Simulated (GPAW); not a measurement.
# How HgTe (Coloradoite) absorbs and reflects light

Aim: the dielectric function of HgTe (Coloradoite), and the optical constants that follow from it. The cell comes from an older database entry, whose edges can differ from later determinations, mostly by under a per cent.

Main program and level: GPAW 26.7.0; DFT, PBE, plane-wave PAW (GPAW data sets), scalar-relativistic, RPA, optical limit.

The database entry behind the starting cell differs from later determinations by our own check (about 0.5 % short), so it need not match the best structure at ambient conditions.

### 1. The structure

The structure is cubic, space group F-43m (No. 216). The conventional cell has a = 6.429 Å, b = 6.429 Å, c = 6.429 Å, α = 90.00°, β = 90.00°, γ = 90.00°. Nearest to Hg lie 4 Te at 2.78 Å. Nearest to Te lie 4 Hg at 2.78 Å. Farther neighbours and most contacts between anions are not listed.

### 2. Ground state

First the ground state: is it a metal or has it a gap?

This step: DFT, PBE, plane-wave PAW (GPAW data sets), scalar-relativistic, ground state (GPAW 26.7.0).

The input, gs.py:

```python
from ase import Atoms
from ase.dft.bandgap import bandgap
from gpaw import GPAW, PW, FermiDirac

atoms = Atoms(['Hg', 'Te'],
              cell=[[0.000000000000, 3.214500000000, 3.214500000000],
                    [3.214500000000, 0.000000000000, 3.214500000000],
                    [3.214500000000, 3.214500000000, 0.000000000000]],
              scaled_positions=[[0.000000000000, 0.000000000000, 0.000000000000],
                                [0.750000000000, 0.750000000000, 0.750000000000]],
              pbc=[True, True, True])
atoms.calc = GPAW(mode=PW(500), xc='PBE', kpts={'size': (6, 6, 6), 'gamma': True},
                  occupations=FermiDirac(0.05), maxiter=150, txt='gs.txt')
print('energy (eV)', atoms.get_potential_energy())
print('Fermi level (eV)', atoms.calc.get_fermi_level())
print('valence electrons', atoms.calc.get_number_of_electrons())
print('gap (eV)', bandgap(atoms.calc, output=None)[0])
print('direct gap (eV)', bandgap(atoms.calc, direct=True, output=None)[0])
atoms.calc.write('gs.gpw')
```

Run with:

```console
$ OMP_NUM_THREADS=1 python gs.py
```

Numbers of over 12 decimals in the logs are rounded to 6 here.

The log of the run:

```text
__  _  _
 | _ |_)|_||  |
 |__||  | ||/\| - 26.7.0

Versions:
  Python: 3.12.14
  ASE:    3.29.0
  Numpy:  2.5.5
  Scipy:  1.18.1
  Libxc:  7.0.0

Input parameters:
  mode=PW(ecut=500.0),
  kpts=MonkhorstPack(size=(6, 6, 6), gamma=True),
  maxiter=150,
  occupations=Occupations(name='fermi-dirac', width=0.05, fixmagmom=False),
  xc=XC(name='PBE')

Diagonalizing LCAO Hamiltonian
Converting LCAO to pw mode

                      Te

       Hg

Atoms  # Å, Bohr magnetons
|   | symbol |        x |        y |        z |    initial magnetic moments |
| 0 |     Hg | 0.000000 | 0.000000 | 0.000000 | ( 0.0000,  0.0000,  0.0000) |
| 1 |     Te | 4.821750 | 4.821750 | 4.821750 | ( 0.0000,  0.0000,  0.0000) |

Unit cell  # Å
| periodic |        x |        y |        z |  lengths |    angles |
|      yes | 0.000000 | 3.214500 | 3.214500 | 4.545989 | 60.000000 |
|      yes | 3.214500 | 0.000000 | 3.214500 | 4.545989 | 60.000000 |
|      yes | 3.214500 | 3.214500 | 0.000000 | 4.545989 | 60.000000 |

Number of symmetries: 24
Symmetry operations  # r_c * U_cc + t_c -> r_c
|    | kind |            matrix            |
|  0 |  E   |  1, 0, 0,  0, 1, 0,  0, 0, 1 |
|  1 |  σ   |  1, 0, 0,  0, 0, 1,  0, 1, 0 |
|  2 |  σ   |  1, 0,-1,  0, 1,-1,  0, 0,-1 |
|  3 |  C3  |  1, 0,-1,  0, 0,-1,  0, 1,-1 |
|  4 |  C3  |  1,-1, 0,  0,-1, 1,  0,-1, 0 |
|  5 |  σ   |  1,-1, 0,  0,-1, 0,  0,-1, 1 |
|  6 |  σ   |  0, 1, 0,  1, 0, 0,  0, 0, 1 |
|  7 |  C3  |  0, 1, 0,  0, 0, 1,  1, 0, 0 |
|  8 |  C2  |  0, 1,-1,  1, 0,-1,  0, 0,-1 |
|  9 |  S4  |  0, 1,-1,  0, 0,-1,  1, 0,-1 |
| 10 |  C3  |  0, 0, 1,  1, 0, 0,  0, 1, 0 |
| 11 |  σ   |  0, 0, 1,  0, 1, 0,  1, 0, 0 |
| 12 |  S4  |  0, 0,-1,  1, 0,-1,  0, 1,-1 |
| 13 |  C3  |  0, 0,-1,  0, 1,-1,  1, 0,-1 |
| 14 |  S4  |  0,-1, 1,  1,-1, 0,  0,-1, 0 |
| 15 |  C2  |  0,-1, 1,  0,-1, 0,  1,-1, 0 |
| 16 |  C3  |  0,-1, 0,  1,-1, 0,  0,-1, 1 |
| 17 |  S4  |  0,-1, 0,  0,-1, 1,  1,-1, 0 |
| 18 |  S4  | -1, 1, 0, -1, 0, 1, -1, 0, 0 |
| 19 |  C3  | -1, 1, 0, -1, 0, 0, -1, 0, 1 |
| 20 |  C3  | -1, 0, 1, -1, 1, 0, -1, 0, 0 |
| 21 |  S4  | -1, 0, 1, -1, 0, 0, -1, 1, 0 |
| 22 |  σ   | -1, 0, 0, -1, 1, 0, -1, 0, 1 |
| 23 |  C2  | -1, 0, 0, -1, 0, 1, -1, 1, 0 |

BZ-sampling:
  Number of BZ points: 216
  Number of IBZ points: 16

  Monkhorst-Pack size: [6, 6, 6]
  Monkhorst-Pack shift: [0.083333, 0.083333, 0.083333]

K-points  # in reciprocal-cell coordinates
|     |                                coordinates |     weight |
|   0 | (  0.00000000,   0.00000000,   0.00000000) | 0.00462963 |
|   1 | (  0.16666667,   0.16666667,   0.00000000) | 0.02777778 |
|   2 | (  0.16666667,   0.16666667,   0.16666667) | 0.03703704 |
|   3 | (  0.33333333,   0.16666667,   0.16666667) | 0.05555556 |
|   4 | (  0.33333333,   0.33333333,  -0.33333333) | 0.05555556 |
|   5 | (  0.33333333,   0.33333333,   0.00000000) | 0.02777778 |
|   6 | (  0.33333333,   0.33333333,   0.16666667) | 0.11111111 |
|   7 | (  0.33333333,   0.33333333,   0.33333333) | 0.03703704 |
|   8 | (  0.50000000,   0.33333333,  -0.33333333) | 0.11111111 |
|   9 | (  0.50000000,   0.33333333,  -0.16666667) | 0.05555556 |
| ... |                                            |            |
|  15 | (  0.50000000,   0.50000000,   0.50000000) | 0.01851852 |

Plane wave coefficients: 1700
Cutoff: 500.0 eV

Spin-components: 1 (collinear spins)
Bands:           16
Projectors:      11
Spin-degeneracy: 2
Datatype:        complex128

Parallelization:
  kpt:    1
  domain: 1
  band:   1

Density:
  Valence electrons: 24.0
  Components: 1
  Grid points: [24 24 24]
  Charge: 0.0  # |e|

Potential:
  Grid points: [24 24 24]

species:
  Hg:
    name:    Mercury
    id:
    Z:       80.0
    valence: 18
    core:    62
    charge:  0.0  # [|e|]
    compensation charges:
      type: gauss
      rc: 0.41  # [Å]
      lmax: 2
    cutoffs:
      filter: 2.17  # [Å]
      core: 2.06  # [Å]
    projectors
    | kind |    occ | energy [eV] | rcut [Å] |
    |   6s |  2.000 |      -6.783 |    1.307 |
    |   5p |  6.000 |     -66.572 |    1.291 |
    |   6p |  0.000 |      -1.056 |    1.291 |
    |   5d | 10.000 |      -9.891 |    1.302 |
    |    s |        |      20.429 |    1.307 |
    |    d |        |      17.320 |    1.302 |

    Using partial waves for Hg as LCAO basis

  Te:
    name:    Tellurium
    id:
    Z:       52.0
    valence: 6
    core:    46
    charge:  0.0  # [|e|]
    compensation charges:
      type: gauss
      rc: 0.36  # [Å]
      lmax: 2
    cutoffs:
      filter: 2.09  # [Å]
      core: 3.17  # [Å]
    projectors
    | kind |    occ | energy [eV] | rcut [Å] |
    |   5s |  2.000 |     -15.089 |    1.180 |
    |   5p |  4.000 |      -5.955 |    1.196 |
    |    s |        |      12.123 |    1.180 |
    |    p |        |      21.256 |    1.196 |
    |    d |        |       0.000 |    1.238 |

    Using partial waves for Te as LCAO basis

Reference energy: -717946.462161  # eV

eigensolver:
  PPCG
  Converge bands: occupied
  niter=2

density mixing:
  MSR1-Mixer
  Pratt-step length: 0.05
  Maximum mixing coefficient: 0.75
  Old densities: 10
  SVD Regularization: 0.005
  Good broyden scale: 1.0
  Trust region scale: 1.0
  Backstep threshold: 4.0
  History deletion threshold: 6.0
  Fourier metric: weight=20.0, sigma=0.015

occupation numbers:
  Fermi-Dirac:
    width: 0.0500  # eV

poisson solver:
  ecut: 4000.0  # eV

xc functional:
  name: PBE with 2 nearest neighbor stencil

convergence criteria:
- Maximum [total energy] change in last 3 cyles: 0.0005 eV / valence electron
- Maximum integral of absolute [dens]ity change: 0.0001 electrons / valence electron
- Maximum integral of absolute [eigenst]ate change: 4e-08 eV^2 / valence electron
maximum number of iterations: 150

SCF iterations
|iter     |      energy | eigst |  dens |
|iter:   1||   -4.536845 | -0.08 |       |
|iter:   2||   -4.498476 | -2.01 | -1.43 |
|iter:   3||   -4.396204 | -1.82 | -1.48 |
|iter:   4||   -4.407733 | -2.61 | -1.87 |
|iter:   5||   -4.414712 | -2.95 | -2.20 |
|iter:   6||   -4.415062c| -4.31 | -3.23 |
|iter:   7||   -4.415120c| -4.92 | -3.70 |
|iter:   8||   -4.415121c| -6.15 | -4.15c|
|iter:   9||   -4.415121c| -6.99 | -4.87c|
|iter:  10||   -4.415121c| -7.62c| -5.28c|

Converged in 10 steps
SCF loop duration: 8.972 s (0.897 s/step)
Energy contributions relative to reference atoms: (reference = -717946.462161)

Energy contributions:
  Kinetic:          33.191060
  Coulomb:         -27.741191
  Zero:             -2.007215
  External:          0.000000
  Xc:               -7.857302
  Entropy:          -0.000948
  Spinorbit:         0.000000
  ----------------------------
  Free energy:      -4.415596
  Extrapolated:     -4.415121

dipole moment: (-17.484758, -17.484758, -17.484758)  # |e|*Ang

Fermi level: 4.736
Eigenvalues  # (at kpt = [0.000, 0.000, 0.000])
| band index |      eig [eV] | occ [0-2] |
|          0 |       -58.854 |     2.000 |
|        ... |               |           |
|          5 |        -2.857 |     2.000 |
|          6 |        -2.857 |     2.000 |
|          7 |        -2.331 |     2.000 |
|          8 |        -2.331 |     2.000 |
|          9 |         4.144 |     2.000 |
|         10 |         4.700 |     1.346 |
|         11 |         4.700 |     1.346 |
|         12 |         4.700 |     1.346 |
|         13 |         8.932 |     0.000 |
|         14 |         8.932 |     0.000 |
|         15 |         8.932 |     0.000 |

No gap
No difference between direct/indirect transitions

--- standard output ---
energy (eV) -4.415121
Fermi level (eV) 4.736124
valence electrons 24.0
gap (eV) 0.0
direct gap (eV) 0.0
```

The job ended after 10 s (1 thread of Arm Neoverse V2, shared host; peak memory 0.15 GiB).

Numbers from this step:

- energy: -4.415 eV
- Fermi energy: 4.736 eV
- electrons: 24

There are states at the Fermi level within the smearing, so the occupations stay smeared and the carriers get a Drude term.

### 3. Bands for the response

At the fixed density, many empty bands are solved on the mesh of the response, since the spectrum sums over them.

This step: DFT, PBE, plane-wave PAW (GPAW data sets), scalar-relativistic, bands at fixed density (GPAW 26.7.0).

The input, nscf.py:

```python
from ase.dft.bandgap import bandgap
from gpaw import GPAW, FermiDirac

calc = GPAW('gs.gpw').fixed_density(kpts={'size': (9, 9, 9), 'gamma': True}, nbands=50, convergence={'bands': 44},
                                    occupations=FermiDirac(0.05), txt='nscf.txt')
print('gap (eV)', bandgap(calc, output=None)[0])
print('direct gap (eV)', bandgap(calc, direct=True, output=None)[0])
print('top band over the Fermi level (eV)', min(calc.get_eigenvalues(kpt=k)[43] for k in range(len(calc.get_ibz_k_points()))) - calc.get_fermi_level())
calc.write('full.gpw', mode='all')
```

Run with:

```console
$ OMP_NUM_THREADS=1 python nscf.py
```

The log of the run:

```text
Diagonalizing LCAO Hamiltonian
Converting LCAO to pw mode
convergence criteria:
- Maximum integral of absolute [eigenst]ate change: 4e-08 eV^2 / valence electron
maximum number of iterations: 150

SCF iterations
|iter     |      energy | eigst |  dens |
|iter:   1||             | +3.61 |       |
|iter:   2||             | +2.24 |       |
|iter:   3||             | +1.23 |       |
|iter:   4||             | +0.13 |       |
|iter:   5||             | -0.81 |       |
|iter:   6||             | -1.69 |       |
|iter:   7||             | -2.55 |       |
|iter:   8||             | -3.44 |       |
|iter:   9||             | -4.35 |       |
|iter:  10||             | -5.25 |       |
|iter:  11||             | -6.12 |       |
|iter:  12||             | -6.93 |       |
|iter:  13||             | -7.41c|       |
SCF steps: 13
  __  _  _
 | _ |_)|_||  |
 |__||  | ||/\| - 26.7.0

Versions:
  Python: 3.12.14
  ASE:    3.29.0
  Numpy:  2.5.5
  Scipy:  1.18.1
  Libxc:  7.0.0

Input parameters:
  mode=PW(ecut=500.0),
  convergence={'bands': 44},
  gpts=array([24, 24, 24]),
  kpts=MonkhorstPack(size=(9, 9, 9), gamma=True),
  maxiter=150,
  nbands=50,
  occupations=Occupations(name='fermi-dirac', width=0.05, fixmagmom=False),
  parallel={},
  xc=XC(name='PBE')

--- standard output ---
gap (eV) 0.0
direct gap (eV) 0.0
top band over the Fermi level (eV) 29.950731
```

Wall time 66 s (1 thread); peak memory 0.21 GiB.

[end of part 1 of 2]

[Machine, clock and banner lines and Python warnings are left out of the logs.]

[Logs are printed without paths, hosts, clocks, repeated set-up lines and the standing remarks that a program may print on its own settings, such as how far it seeks lower states.]

[Hosts, paths, dates, database ids (printed as entryN), source tags and the programs' standing remarks are cut or masked in the printed files.]
